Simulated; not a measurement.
# LiFeN with antiparallel moments: unfolded bands, part 2 of 3

Wanted: the spectral function A(k,E) of LiFeN with antiparallel moments along the parent's path.

DFT, r2SCAN, plane-wave PAW, default files, scalar-relativistic.

So far: The starting structure; Unfolding onto the small cell.

## Step 2: Unfolding onto the small cell (continued)

Peaks of A(k,E) at the labelled points: for each region the eleven nearest the zero at most, each over 6 % of that point's highest, and the highest may be left out; weight and spread sum the levels within three half widths or 0.3 eV, so near peaks share levels. Peaks of the spectral function, the first 40 of 60 rows:

```
point  weight on  E (eV)  A (1/eV)  weight near the peak  rms spread of levels (eV)
    Γ      total   -7.08     3.954                  3.75                      0.207
    Γ      total   -6.04     0.843                  0.17                          0
    Γ      total   -5.36     3.415                 2.146                      0.136
    Γ      total   -4.04     4.095                 2.595                      0.046
    Γ      total   -2.48     2.273                  1.65                      0.156
    Γ      total   -1.76     0.565                 0.201                          0
    Γ      total   -0.22     0.537                 0.225                          0
    Γ      total    0.64      1.87                 1.043                          0
    Γ      total    1.68     3.519                 2.489                      0.102
    M      total   -7.36     2.393                  2.25                      0.272
    M      total    -6.8     1.812                  2.25                      0.272
    M      total   -6.06     3.182                  1.83                          0
    M      total   -4.84     3.215                 1.854                       0.04
    M      total      -4     2.471                 1.405                      0.042
    M      total   -2.82     3.057                  2.35                       0.17
    M      total   -1.74     3.133                 1.799                          0
    M      total   -0.24     3.028                 1.775                          0
    M      total    0.64     1.847                 0.957                          0
    M      total    1.46     2.482                 1.511                      0.058
    K      total   -6.08     5.087                 6.098                      0.296
    K      total   -5.54     4.815                 4.958                       0.26
    K      total   -3.52     3.283                  3.36                      0.207
    K      total   -3.16     3.499                  3.36                      0.207
    K      total    -2.4      3.31                  2.16                      0.092
    K      total   -1.54     2.208                 1.197                          0
    K      total    0.72     1.314                 0.711                          0
    K      total     1.6     1.696                 2.419                      0.247
    K      total    2.06     2.584                 2.419                      0.247
    A      total   -6.72     2.555                 3.747                      0.212
    A      total   -6.06     3.702                 2.169                      0.031
    A      total    -4.8     0.532                 0.159                          0
    A      total   -4.02     1.707                 0.944                          0
    A      total   -3.06       2.2                 2.342                      0.292
    A      total    -2.5     2.191                 2.342                      0.292
    A      total   -1.72     1.085                 0.507                          0
    A      total   -0.92     1.095                 0.864                      0.266
    A      total   -0.34     0.974                  1.09                      0.324
    A      total     0.5     1.827                 1.051                          0
    A      total    2.14     3.152                 2.322                      0.133
    L      total   -6.66     2.307                 2.693                      0.413
```

The DOS has structure finer than the step of the table below, so its rows give means over 1 eV, whole bins alone (the curve runs from -19.2 to 6.72 eV). Peaks (eV: height): total -16.3: 6.45, -7.2: 6.60, -6.3: 7.86, -5.7: 8.19; Fe 3d -6.3: 3.65, -3.9: 3.36, -2.3: 3.73, 0.5: 3.73; N 2p -7.2: 3.35, -6.3: 3.70, -5.7: 4.32, -5.1: 2.78; Li 2s 1.9: 0.954, 2.6: 0.723, 3.0: 0.526, 5.8: 0.545; Fe 4s -17.1: 0.397, -7.2: 0.435, -2.3: 0.319, 6.4: 0.319.

* holds the states left over by the projection beside any projected weight of its own, shared among the starred shells. The DOS by E, zero at the Fermi level; means over each step; 7 of 8 lines; values in states/eV/cell:

```
E (eV)   total    Fe 3d     N 2p    Li 2s    Fe 4s  Fe 4p*   Li 2p*
   -18  0.0177  0.00110   1.5e-5  0.00113  0.00473  9.3e-6        0
   -17    1.98    0.155  0.00587   0.0972    0.327  0.0100        0
   -16    2.00    0.212  0.00258   0.0496   0.0791  0.0173        0
   -15       0        0        0        0        0       0        0
   -14       0        0        0        0        0       0        0
   -13       0        0        0        0        0       0        0
   -12       0        0        0        0        0       0        0
   -11       0        0        0        0        0       0        0
   -10       0        0        0        0        0       0        0
    -9       0        0        0        0        0       0        0
    -8   0.204   0.0969   0.0897  0.00360   0.0113  8.5e-4   2.7e-4
    -7    3.96     1.54     2.07   0.0350    0.258  0.0234  0.00887
    -6    5.50     2.31     2.81    0.245   0.0599  0.0387   0.0228
    -5    2.34    0.661     1.59   0.0146  0.00945  0.0413   0.0187
    -4    2.18     1.80    0.164    0.127   0.0690  0.0119   0.0110
    -3    3.61     2.69    0.466    0.186    0.163  0.0368   0.0340
    -2    3.55     2.23    0.852   0.0919    0.202  0.0695   0.0655
    -1    1.81     1.10    0.387   0.0332    0.112  0.0500   0.0467
     0    2.07     1.25    0.381    0.135   0.0143   0.129    0.125
     1    3.36     2.33    0.421    0.143   0.0238   0.194    0.190
     2    3.36     1.68    0.687    0.461   0.0256   0.180    0.176
     3    2.76     1.03    0.695    0.502   0.0424   0.215    0.209
     4    1.33    0.418    0.346    0.159   0.0607   0.162    0.159
     5   0.584   0.0404   0.0228   0.0652   0.0556   0.187    0.187
     6    1.62   0.0912   0.0821    0.365    0.229   0.375    0.374
```

Simulated valence spectra by photon energy, shown to 13 eV, since a deeper line would dwarf them at some energies; the 100 % can be that line's tail at the edge; this run's widths, added to any smearing of the DOS itself: Gaussian 0.45 eV, Lorentzian 0.05 eV plus 0.05 an eV of depth. Table of intensity by binding energy, zero at the Fermi level; values in % of the maximum within 13 eV:

```
binding energy (eV)  100 eV  150 eV  1486.7 eV  5414.7 eV
                 -1    1.05    1.04       1.09       1.23
                  0    18.5    18.5       18.7       17.1
                  1    42.0    42.0       44.9       53.9
                  2    80.2    80.0       81.4       88.9
                  3    90.9    91.7       92.2       90.7
                  4    63.9    64.6       63.3       53.9
                  5    39.8    37.0       33.3       27.6
                  6    82.1    78.7       73.0       62.4
                  7    62.9    60.1       59.9       75.5
                  8    10.6    10.2       10.3       12.6
                  9    2.44    2.36       2.56       3.43
                 10    1.28    1.24       1.56       2.46
                 11   0.882   0.871       1.33       2.50
                 12   0.748   0.753       1.45       3.15
```

Maxima picked by a test of local sharpness, so broad peaks and shoulders can be missing; peaks within 0.45 eV of a curve's cut are left out. Valence peaks, by row:

```
photon energy (eV)  binding energy (eV)  height (% of the maximum within 13 eV)  main shell  its share (%)
               100                16.45                                   20.11        N 2s          65.69
               100                 7.05                                   63.28       Fe 3d          78.88
               100                  6.1                                   82.45       Fe 3d          80.38
               100                  3.5                                   94.63       Fe 3d          96.53
               100                  2.4                                     100       Fe 3d          93.04
               150                16.45                                   21.71        N 2s          67.54
               150                 7.05                                   60.52       Fe 3d          84.07
               150                  6.1                                   79.06       Fe 3d          85.45
               150                  3.5                                   95.56       Fe 3d          97.44
               150                  2.4                                     100       Fe 3d          94.84
              1487                16.45                                   74.88        N 2s             86
              1487                 7.05                                   60.39       Fe 3d          81.02
              1487                 6.15                                    73.8       Fe 3d          87.95
              1487                  3.5                                   94.83       Fe 3d          94.43
              1487                  2.4                                     100       Fe 3d          91.21
              5415                 16.5                                   197.7        N 2s          83.86
              5415                 7.05                                   76.36       Fe 4s          45.63
              5415                  6.3                                   66.78       Fe 3d          64.51
              5415                 2.35                                     100       Fe 3d          62.98
```

The intensity has structure finer than the step of the table below, so its rows give means over 1 eV, whole bins alone (the curve runs from -19.2 to 1.43 eV). Peaks (eV: height): Fe L-alpha -6.2: 71.0, -2.5: 100.0; N K -5.7: 99.4, -2.3: 39.6; N K, E along x -7.1: 95.2, -5.2: 89.7, -1.7: 30.3; N K, E along y -7.1: 113, -5.2: 101, -0.4: 25.8; N K, E along z -5.7: 171, -2.3: 87.1.

Shapes are the site's partial DOS without matrix elements, which overweights lines from ligand s bands. Intensity against emission energy less the core level's binding energy, zero at the Fermi level; means over each step; values in % of the unpolarised maximum:

```
emission energy less the core level's binding energy (eV)  Fe L-alpha    N K  N K, E along x  N K, E along y  N K, E along z
                                                      -18        1.68  0.168           0.186           0.186           0.131
                                                      -17        4.93  0.291           0.351           0.352           0.169
                                                      -16        5.07  0.284           0.333           0.334           0.187
                                                      -15        1.68  0.260           0.281           0.282           0.215
                                                      -14       0.996  0.314           0.336           0.337           0.268
                                                      -13       0.933  0.409           0.440           0.442           0.345
                                                      -12        1.09  0.565           0.614           0.616           0.464
                                                      -11        1.45  0.841           0.930           0.933           0.659
                                                      -10        2.23   1.41            1.60            1.61            1.02
                                                       -9        4.35   2.99            3.60            3.59            1.79
                                                       -8        16.3   14.8            20.7            19.5            4.15
                                                       -7        51.5   66.4            85.0            90.4            23.9
                                                       -6        67.9   89.6            66.7            57.6             144
                                                       -5        40.3   59.2            63.9            71.4            42.4
                                                       -4        66.9   12.9            8.31            8.83            21.5
                                                       -3        97.8   19.9            11.2            12.6            36.0
                                                       -2        81.6   29.8            22.6            17.4            49.3
                                                       -1        46.2   16.2            25.2            18.6            4.68
                                                        0        20.9   8.59            10.4            12.6            2.01
```

Sums over each group's atoms; left-over states aren't shared out by site. Site centres, by row:

```
group  element  shell  occupied states  centre of occupied part (eV)  centre up to the window's top (eV)
  Fe1       Fe     4s            1.303                        -8.078                              -4.269
  Fe1       Fe     3d            13.24                        -4.211                              -2.268
   N3        N     2s            3.255                        -15.56                              -13.16
   N3        N     2p            8.639                        -5.154                              -3.474
  Li5       Li     2s           0.9386                        -5.906                              0.1705
```

Window up to 6.7 eV. Shell moments, by row:

```
element  shell  occupied states an atom  centre of occupied part (eV)  rms width of occupied part (eV)  centre up to the window's top (eV)  rms width up to the window's top (eV)
     Fe     4s                   0.6513                        -8.078                            6.267                              -4.269                                  8.026
     Fe    4p*                   0.1756                        -4.044                            4.193                               2.389                                  4.048
     Fe     3d                    6.621                        -4.211                            2.895                              -2.268                                  3.735
      N     2s                    1.627                        -15.56                            3.667                              -13.16                                  7.216
      N     2p                     4.32                        -5.154                            1.974                              -3.474                                   3.66
     Li     2s                   0.4693                        -5.906                            5.018                              0.1705                                  5.448
     Li    2p*                   0.1285                        -2.451                            1.962                               2.966                                  3.046
```

Recipe: projected DOS times atomic cross section and asymmetry factor (unpolarised light, 45° from the beam), occupied states only, Fermi edge at 300 K, a Lorentzian width of 0.05 eV growing by 0.05 eV per eV of binding energy, and a resolution of 0.45 eV. Curves are cut 10 eV under the photon energy, above any shell that the free atom's threshold puts out of reach, or at the lower edge of the window: 19.2 eV at 100 eV, 19.2 eV at 150 eV, 19.2 eV at 1486.7 eV and 19.2 eV at 5414.7 eV. A star in tables and legends marks shells that hold the states left over by the projection (1.8 % of the filled ones), a stand-in for orbitals that the files don't project on. Matrix elements of the solid and inelastic losses aren't modelled, nor non-dipole terms, which matter above 3 keV.

How the area divides among the shells (%):

```
shell  100 eV  150 eV  1486.7 eV  5414.7 eV
Fe 4s     0.2     0.3        4.8       23.2
Fe 3d    83.7    86.2       70.0       34.7
 N 2s     5.1     5.8       21.3       39.4
 N 2p    10.8     7.7        3.5        1.8
```

States with weight above 0.08 nearest the zero at Γ of the zone, within the window kept, -7.7 to 3.3 eV (levels that the program groups as degenerate share a row):

```
E (eV)  weight, total  spin
 -1.73           0.10  down
 -1.73           0.10    up
 -0.24           0.11  down
 -0.24           0.11    up
  0.64           0.52  down
  0.64           0.52    up
  1.46           0.29  down
  1.46           0.29    up
  1.70           0.95  down
  1.70           0.95    up
```

States with weight above 0.08 nearest the zero at M of the zone, within the window kept, -7.7 to 3.3 eV (levels that the program groups as degenerate share a row):

```
E (eV)  weight, total  spin
 -2.47           0.38  down
 -2.47           0.38    up
 -1.73           0.90  down
 -1.73           0.90    up
 -0.24           0.89  down
 -0.24           0.89    up
  0.64           0.48  down
  0.64           0.48    up
  1.46           0.71  down
  1.46           0.71    up
```

States with weight above 0.08 nearest the zero at K of the zone, within the window kept, -7.7 to 3.3 eV (levels that the program groups as degenerate share a row):

```
E (eV)  weight, total  spin
 -1.53           0.60  down
 -1.53           0.60    up
  0.71           0.36  down
  0.71           0.36    up
  1.51           0.30  down
  1.51           0.30    up
  1.71           0.19  down
  1.71           0.19    up
  2.07           0.72  down
  2.07           0.72    up
```

States with weight above 0.08 nearest the zero at A of the zone, within the window kept, -7.7 to 3.3 eV (levels that the program groups as degenerate share a row):

```
E (eV)  weight, total  spin
 -1.72           0.25  down
 -1.72           0.25    up
 -0.92           0.27  down
 -0.92           0.27    up
 -0.37           0.17  down
 -0.37           0.17    up
 -0.17           0.11  down
 -0.17           0.11    up
  0.50           0.53  down
  0.50           0.53    up
```

At the Fermi level the DOS is 1.83 states/eV a cell, and on the broadened curves Fe 3d holds 58 % of the total there.

Run time: 1.8 min on 4 threads of Arm Neoverse N1, shared host (SCF, states at listed k-points and DOS, r2SCAN, spin-polarised, LiFeN, 6 atoms, k-mesh 10×10×8, cutoff 500 eV).

[end of part 2 of 3]

[Logs are printed without paths, hosts, clocks, repeated set-up lines and the standing remarks that a program may print on its own settings, such as how far it seeks lower states.]

[Hosts, paths, dates, database ids (printed as entryN), source tags and the programs' standing remarks are cut or masked in the printed files.]

[Maps of the electrostatic potential energy from the program leave out the sawtooth potential of an applied field or a dipole correction, so their vacuum need not be flat; work functions include it.]
